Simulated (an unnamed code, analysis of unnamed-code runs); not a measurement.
# Preparing Li3VO4 (Pmn2_1) as a host crystal

Aim: the runs on the perfect crystal Li3VO4 (Pmn2_1) that a defect calculation needs first.

Calculated with the unnamed code; plane-wave PAW DFT, LDA; single point of the host's primitive cell on a dense mesh, in the first sound run; inputs show where later runs differ.

## Step 1: Starting point

It takes space group Pmn2_1 (No. 31, orthorhombic). Conventional cell: a = 6.188 Å, b = 5.328 Å, c = 4.815 Å, α = 90.00°, β = 90.00°, γ = 90.00°. Nearest to Li lie 4 O at 1.90 to 1.93 Å. Nearest to Li lie 4 O at 1.93 to 1.94 Å. Nearest to V lie 4 O at 1.70 to 1.71 Å. O has 1 V at 1.71 Å and 3 Li at 1.91 to 1.93 Å nearest. O has 1 V at 1.70 Å and 3 Li at 1.90 to 1.93 Å nearest. O has 1 V at 1.70 Å and 3 Li at 1.92 to 1.94 Å nearest. Farther neighbours and most contacts between anions are not listed.

## Step 2: Primitive cell on a dense mesh

A dense mesh gives the host's converged energy, against which the supercell's sampling is tested.

dense/input.yaml reads:

```yaml
crystal:
  lattice:
    - [6.1884963874, 0.0, 0.0]
    - [0.0, 5.3281040998, 0.0]
    - [0.0, 0.0, 4.8145778224]
  atoms:
    - { symbol: Li, position: [0.2474250016, 0.6671768595, 0.0108647606] }
    - { symbol: Li, position: [0.2525749984, 0.3328231405, 0.5108647606] }
    - { symbol: Li, position: [0.7474250016, 0.3328231405, 0.5108647606] }
    - { symbol: Li, position: [0.7525749984, 0.6671768595, 0.0108647606] }
    - { symbol: Li, position: [0.5, 0.1693585223, 0.0112903797] }
    - { symbol: Li, position: [0.0, 0.8306414777, 0.5112903797] }
    - { symbol: V, position: [0.0, 0.1689326888, 0.0014975619] }
    - { symbol: V, position: [0.5, 0.8310673112, 0.5014975619] }
    - { symbol: O, position: [0.2270664972, 0.3207498863, 0.1112662774] }
    - { symbol: O, position: [0.0, 0.1712201206, 0.6487197532] }
    - { symbol: O, position: [0.7729335028, 0.3207498863, 0.1112662774] }
    - { symbol: O, position: [0.2729335028, 0.6792501137, 0.6112662774] }
    - { symbol: O, position: [0.7270664972, 0.6792501137, 0.6112662774] }
    - { symbol: O, position: [0.5, 0.1352885852, 0.6100262291] }
    - { symbol: O, position: [0.0, 0.8647114148, 0.1100262291] }
    - { symbol: O, position: [0.5, 0.8287798794, 0.1487197532] }
basis:
  ecutwfc: 420
  xc_grid: 2
hamiltonian:
  xc: lda
kpoints:
  mp_grid: { grid: [5, 5, 6] }
scf:
  occupations: { method: fermi_dirac, width: 0.01 }
  max_iter: 80
```

Command:

```
$ dft run input.yaml --threads 4 --pin off --max-ram 7536MiB --backend cpu --events-out ev --progress --plain --runs-dir out
```

Numbers of over 12 decimals in the logs are rounded to 6 here.

The log of the run:

```text
Engine: dft, x86_64-unknown-linux-gnu
Pseudopotentials: kind: paw
Pseudopotential: Li, paw, valence charge 3, recommended cutoff 420 eV (normal), Li.paw
Pseudopotential: V, paw, valence charge 13, recommended cutoff 420 eV (normal), V.paw
Pseudopotential: O, paw, valence charge 6, recommended cutoff 420 eV (normal), O.paw
Functional definition: SPW92
  exchange = slater_x
  correlation = pw_c
Crystal: 16 atoms, lattice volume = 158.751 Å³
Basis set: ecut = 420 eV, 3069 PW (Γ), exchange–correlation on 90×72×72 points (8 copies of the dense FFT grid, shifted against one another)
Bands: 62, of which v1, the nominal top of the filled ones, is band 46 counted from 1 (45 counted from 0)
Symmetry: 4 space group operations
Space group: Pmn21 (ITA 31), of the structure as read, at distance tolerance 5.4e-5 Å
k-points: 36 of 150 (time reversal used)
Non-local potential: Li, projectors of the file, l = 0: 3, l = 1: 2, l = 2: 1
Non-local potential: V, projectors of the file, l = 0: 3, l = 1: 2, l = 2: 3, l = 3: 1
Non-local potential: O, projectors of the file, l = 0: 2, l = 1: 2, l = 2: 1
PAW form: soft (Blöchl's): semilocal exchange-correlation on the pseudo side does not see the compensation charge
PAW frozen core: V, regenerated for the run's functional, and the local potential with it (the file was generated under x = pbe(κ = 0.804, μ = 0.219515), c = pbe(β = 0.066725))
PAW frozen core: O, regenerated for the run's functional, and the local potential with it (the file was generated under x = pbe(κ = 0.804, μ = 0.219515), c = pbe(β = 0.066725))
PAW one-centre angular grid: Li, 110 points (default); XC on 64 Gauss nodes
PAW one-centre angular grid: V, 590 points (default); XC on 64 Gauss nodes
PAW one-centre angular grid: O, 110 points (default); XC on 64 Gauss nodes
Initial density: superposition of atomic densities (neutral atoms: chi_scale 0, normalization atom), corrected by the library's trained network
Initial wavefunctions: pseudopotential atomic-orbital guess
Functional: x = slater, c = lda
SCF iter   1: F=—  HF=-11391.602482 eV  |F-HF|=—  |Δ(HF+E_count)|=         —  Δρ=1.62e-2  dr2=3.66e-1  ethr=1.77e-3  ⟨swp⟩=6.1  Hψ=7855  notcnv=0  defer=81
preconditioner: auto → Resta (q_TF=auto, 2.491 Å⁻¹)  ε∞=4.9  [insulator: Δε(μ)=4.015 eV  Ē_g=11.864 eV  σ=0.010 eV  W_gap=1.00  n_scr=38 (ndim 8)  ℏωp=23.6 eV  f_vac=0.034  D(μ)=0.00/eV (n_scr^D=0)  ε∞_Penn≈4.9]
SCF iter   2: F=—  HF=-11391.518951 eV  |F-HF|=—  |Δ(HF+E_count)|=   8.35e-2  Δρ=1.11e-2  dr2=1.98e-1  ethr=3.98e-4  ⟨swp⟩=2.6  Hψ=3878  notcnv=0  defer=432
SCF iter   3: F=—  HF=-11391.493235 eV  |F-HF|=—  |Δ(HF+E_count)|=   2.57e-2  Δρ=5.02e-3  dr2=4.38e-2  ethr=2.16e-4  ⟨swp⟩=2.0  Hψ=2808  notcnv=0  defer=180
automatic band count: iteration 3 solves 55 bands in place of 62: the levels show a gap, and the empty bands left out lie too high to hold charge; the band table lists the bands solved (type scf.n_extra_bands for more)
SCF iter   4: F=—  HF=-11391.485900 eV  |F-HF|=—  |Δ(HF+E_count)|=   7.34e-3  Δρ=2.23e-3  dr2=8.53e-3  ethr=4.76e-5  ⟨swp⟩=2.1  Hψ=2667  notcnv=0  defer=180
SCF iter   5: F=—  HF=-11391.483975 eV  |F-HF|=—  |Δ(HF+E_count)|=   1.92e-3  Δρ=6.89e-4  dr2=8.06e-4  ethr=9.28e-6  ⟨swp⟩=2.0  Hψ=2757  notcnv=0  defer=180
SCF iter   6: F=—  HF=-11391.483861 eV  |F-HF|=—  |Δ(HF+E_count)|=   1.15e-4  Δρ=2.51e-4  dr2=9.33e-5  ethr=8.76e-7  ⟨swp⟩=2.0  Hψ=2986  notcnv=0  defer=180
SCF iter   7: F=—  HF=-11391.483848 eV  |F-HF|=—  |Δ(HF+E_count)|=   1.28e-5  Δρ=4.23e-5  dr2=2.33e-6  ethr=1.01e-7  ⟨swp⟩=2.0  Hψ=2647  notcnv=0  defer=180
SCF iter   8: F=—  HF=-11391.483849 eV  |F-HF|=—  |Δ(HF+E_count)|=   1.60e-6  Δρ=9.71e-6  dr2=1.90e-7  ethr=2.54e-9  ⟨swp⟩=2.7  Hψ=3229  notcnv=0  defer=180
SCF iter   9: F=-11391.483850 eV  HF=-11391.483850 eV  |F-HF|=4.53e-8  |Δ(HF+E_count)|=   1.02e-7  Δρ=5.63e-6  dr2=6.04e-8  ethr=1.73e-10  ⟨swp⟩=2.0  Hψ=3780  notcnv=0
SCF 1 converged in 9 iterations: F = -11391.483850 eV  dr2 = 6.04e-8
  greatest PAW one-centre occupation: 1.000 electrons in one spin orbital (limit 2), on the Li atom at site 3 (counted from 0), in its partial waves of l = 0
SCF converged after 9 iterations
Free energy (F): -11391.483850 eV
Harris-Foulkes:  -11391.483850 eV  (|F-HF|=4.53e-8)
Internal energy: -11391.483850 eV  (E = F + TS)
E sigma→0 (E₀):  -11391.483850 eV
Fermi energy:    5.331890 eV
--- Per-component energies (eV) ---
  E_band       = -1201.393199
  E_kinetic    = 2209.827419
  E_local      = -7072.885085  (includes V_loc(G=0)·N_el)
  E_nonlocal   = 111.088375
  E_hartree    = 2733.764587
  E_xc         = -906.254320
  E_vxc        = -1163.791631  (∫ρ·V_xc dr)
  E_paw        = -3407.241501  (= ΣΔE_a)
  E_vpaw       = -753.193021  (= ΣTr[D̂ρ^β])
  E_aug_tail   = 0.020415  (compensation charges beyond the density's cutoff)
  E_ewald      = -5061.271411
  E_core_change = 1.467671  (= ΣΔE_core)
  E_smearing   = -0.000000  (= −TS)
  E_closure    = -0.000000  (closes the sum)
  Σ components = -11391.483850   (vs F -11391.483850, Δ=0.00e0)
```

Elapsed: 3.6 s, on 4 threads of Intel Xeon 6975P-C (Granite Rapids), shared host; peak memory 0.67 GiB; 14 s of CPU time.

## Step 3: Self-consistent run

This step: plane-wave PAW DFT, LDA; single point of the defect-free supercell, a test of its k-points (unnamed code).

System of this step: Li3VO4 (Pmn2_1). The cell holds 128 atoms: 48 Li, 16 V and 64 O. Cell: a = 12.377 Å, b = 10.656 Å, c = 9.629 Å, α = 90.0°, β = 90.0°, γ = 90.0°.

pristine.sampling/input.yaml reads:

```yaml
crystal:
  lattice:
    - [12.3769927748, 0.0, 0.0]
    - [0.0, 10.6562081996, 0.0]
    - [0.0, 0.0, 9.6291556448]
  atoms:
    - { symbol: Li, position: [0.1237125008, 0.3335884298, 0.0054323803] }
    - { symbol: Li, position: [0.1262874992, 0.1664115702, 0.2554323803] }
    - { symbol: Li, position: [0.3737125008, 0.1664115702, 0.2554323803] }
    - { symbol: Li, position: [0.3762874992, 0.3335884298, 0.0054323803] }
    - { symbol: Li, position: [0.25, 0.0846792612, 0.0056451898] }
    - { symbol: Li, position: [0.0, 0.4153207388, 0.2556451898] }
    - { symbol: V, position: [0.0, 0.0844663444, 0.000748781] }
    - { symbol: V, position: [0.25, 0.4155336556, 0.250748781] }
    - { symbol: O, position: [0.1135332486, 0.1603749432, 0.0556331387] }
    - { symbol: O, position: [0.0, 0.0856100603, 0.3243598766] }
    - { symbol: O, position: [0.3864667514, 0.1603749432, 0.0556331387] }
    - { symbol: O, position: [0.1364667514, 0.3396250568, 0.3056331387] }
    - { symbol: O, position: [0.3635332486, 0.3396250568, 0.3056331387] }
    - { symbol: O, position: [0.25, 0.0676442926, 0.3050131146] }
    - { symbol: O, position: [0.0, 0.4323557074, 0.0550131146] }
    - { symbol: O, position: [0.25, 0.4143899397, 0.0743598766] }
    - { symbol: Li, position: [0.1237125008, 0.3335884298, 0.5054323803] }
    - { symbol: Li, position: [0.1262874992, 0.1664115702, 0.7554323803] }
    - { symbol: Li, position: [0.3737125008, 0.1664115702, 0.7554323803] }
    - { symbol: Li, position: [0.3762874992, 0.3335884298, 0.5054323803] }
    - { symbol: Li, position: [0.25, 0.0846792612, 0.5056451898] }
    - { symbol: Li, position: [0.0, 0.4153207388, 0.7556451899] }
    - { symbol: V, position: [0.0, 0.0844663444, 0.500748781] }
    - { symbol: V, position: [0.25, 0.4155336556, 0.750748781] }
    - { symbol: O, position: [0.1135332486, 0.1603749432, 0.5556331387] }
    - { symbol: O, position: [0.0, 0.0856100603, 0.8243598766] }
    - { symbol: O, position: [0.3864667514, 0.1603749432, 0.5556331387] }
    - { symbol: O, position: [0.1364667514, 0.3396250568, 0.8056331387] }
    - { symbol: O, position: [0.3635332486, 0.3396250568, 0.8056331387] }
    - { symbol: O, position: [0.25, 0.0676442926, 0.8050131146] }
[... 92 atom lines left out ...]
    - { symbol: O, position: [0.8864667514, 0.6603749432, 0.5556331387] }
    - { symbol: O, position: [0.6364667514, 0.8396250568, 0.8056331387] }
    - { symbol: O, position: [0.8635332486, 0.8396250568, 0.8056331387] }
    - { symbol: O, position: [0.75, 0.5676442926, 0.8050131146] }
    - { symbol: O, position: [0.5, 0.9323557074, 0.5550131146] }
    - { symbol: O, position: [0.75, 0.9143899397, 0.5743598766] }
basis:
  ecutwfc: 420
  xc_grid: 2
hamiltonian:
  xc: lda
kpoints:
  mp_grid: { grid: [1, 1, 1] }
scf:
  occupations: { method: fermi_dirac, width: 0.01 }
  max_iter: 80
```

The log of the run:

```text
[...]
Crystal: 128 atoms, lattice volume = 1270.007 Å³
Basis set: ecut = 420 eV, 24799 PW (Γ), exchange–correlation on 180×144×144 points (8 copies of the dense FFT grid, shifted against one another)
Bands: 496, of which v1, the nominal top of the filled ones, is band 368 counted from 1 (367 counted from 0)
Symmetry: 32 space group operations
[...]
k-points: 1
[...]
SCF iter   1: F=—  HF=-91132.636928 eV  |F-HF|=—  |Δ(HF+E_count)|=         —  Δρ=1.60e-2  dr2=2.87e0  ethr=1.77e-3  ⟨swp⟩=6.0  Hψ=1829  notcnv=0
[...]
SCF iter   9: F=-91131.697942 eV  HF=-91131.697942 eV  |F-HF|=5.08e-7  |Δ(HF+E_count)|=   6.87e-7  Δρ=6.62e-6  dr2=6.29e-7  ethr=1.36e-10  ⟨swp⟩=2.0  Hψ=798  notcnv=0
SCF 1 converged in 9 iterations: F = -91131.697942 eV  dr2 = 6.29e-7
[...]
SCF converged after 9 iterations
Free energy (F): -91131.697942 eV
[...]
Internal energy: -91131.697942 eV  (E = F + TS)
E sigma→0 (E₀):  -91131.697942 eV
Fermi energy:    5.342359 eV
[...]
```

The job ended after 6.2 s (4 threads; peak memory 1.9 GiB; 22 s of CPU time).

This step gave:

```
energy over dense mesh : 0.001350 eV/atom
```

(Continued in part 2 of 3.)

[Logs are printed without paths, hosts, clocks, repeated set-up lines and the standing remarks that a program may print on its own settings, such as how far it seeks lower states.]

[Hosts, paths, dates, database ids (printed as entryN), source tags and the programs' standing remarks are cut or masked in the printed files.]

[Runs of the host that timed out are not shown.]

[For some hosts the program warned that the k-mesh of the response run may be too coarse for force constants and the static dielectric constant; such warnings are not always shown.]
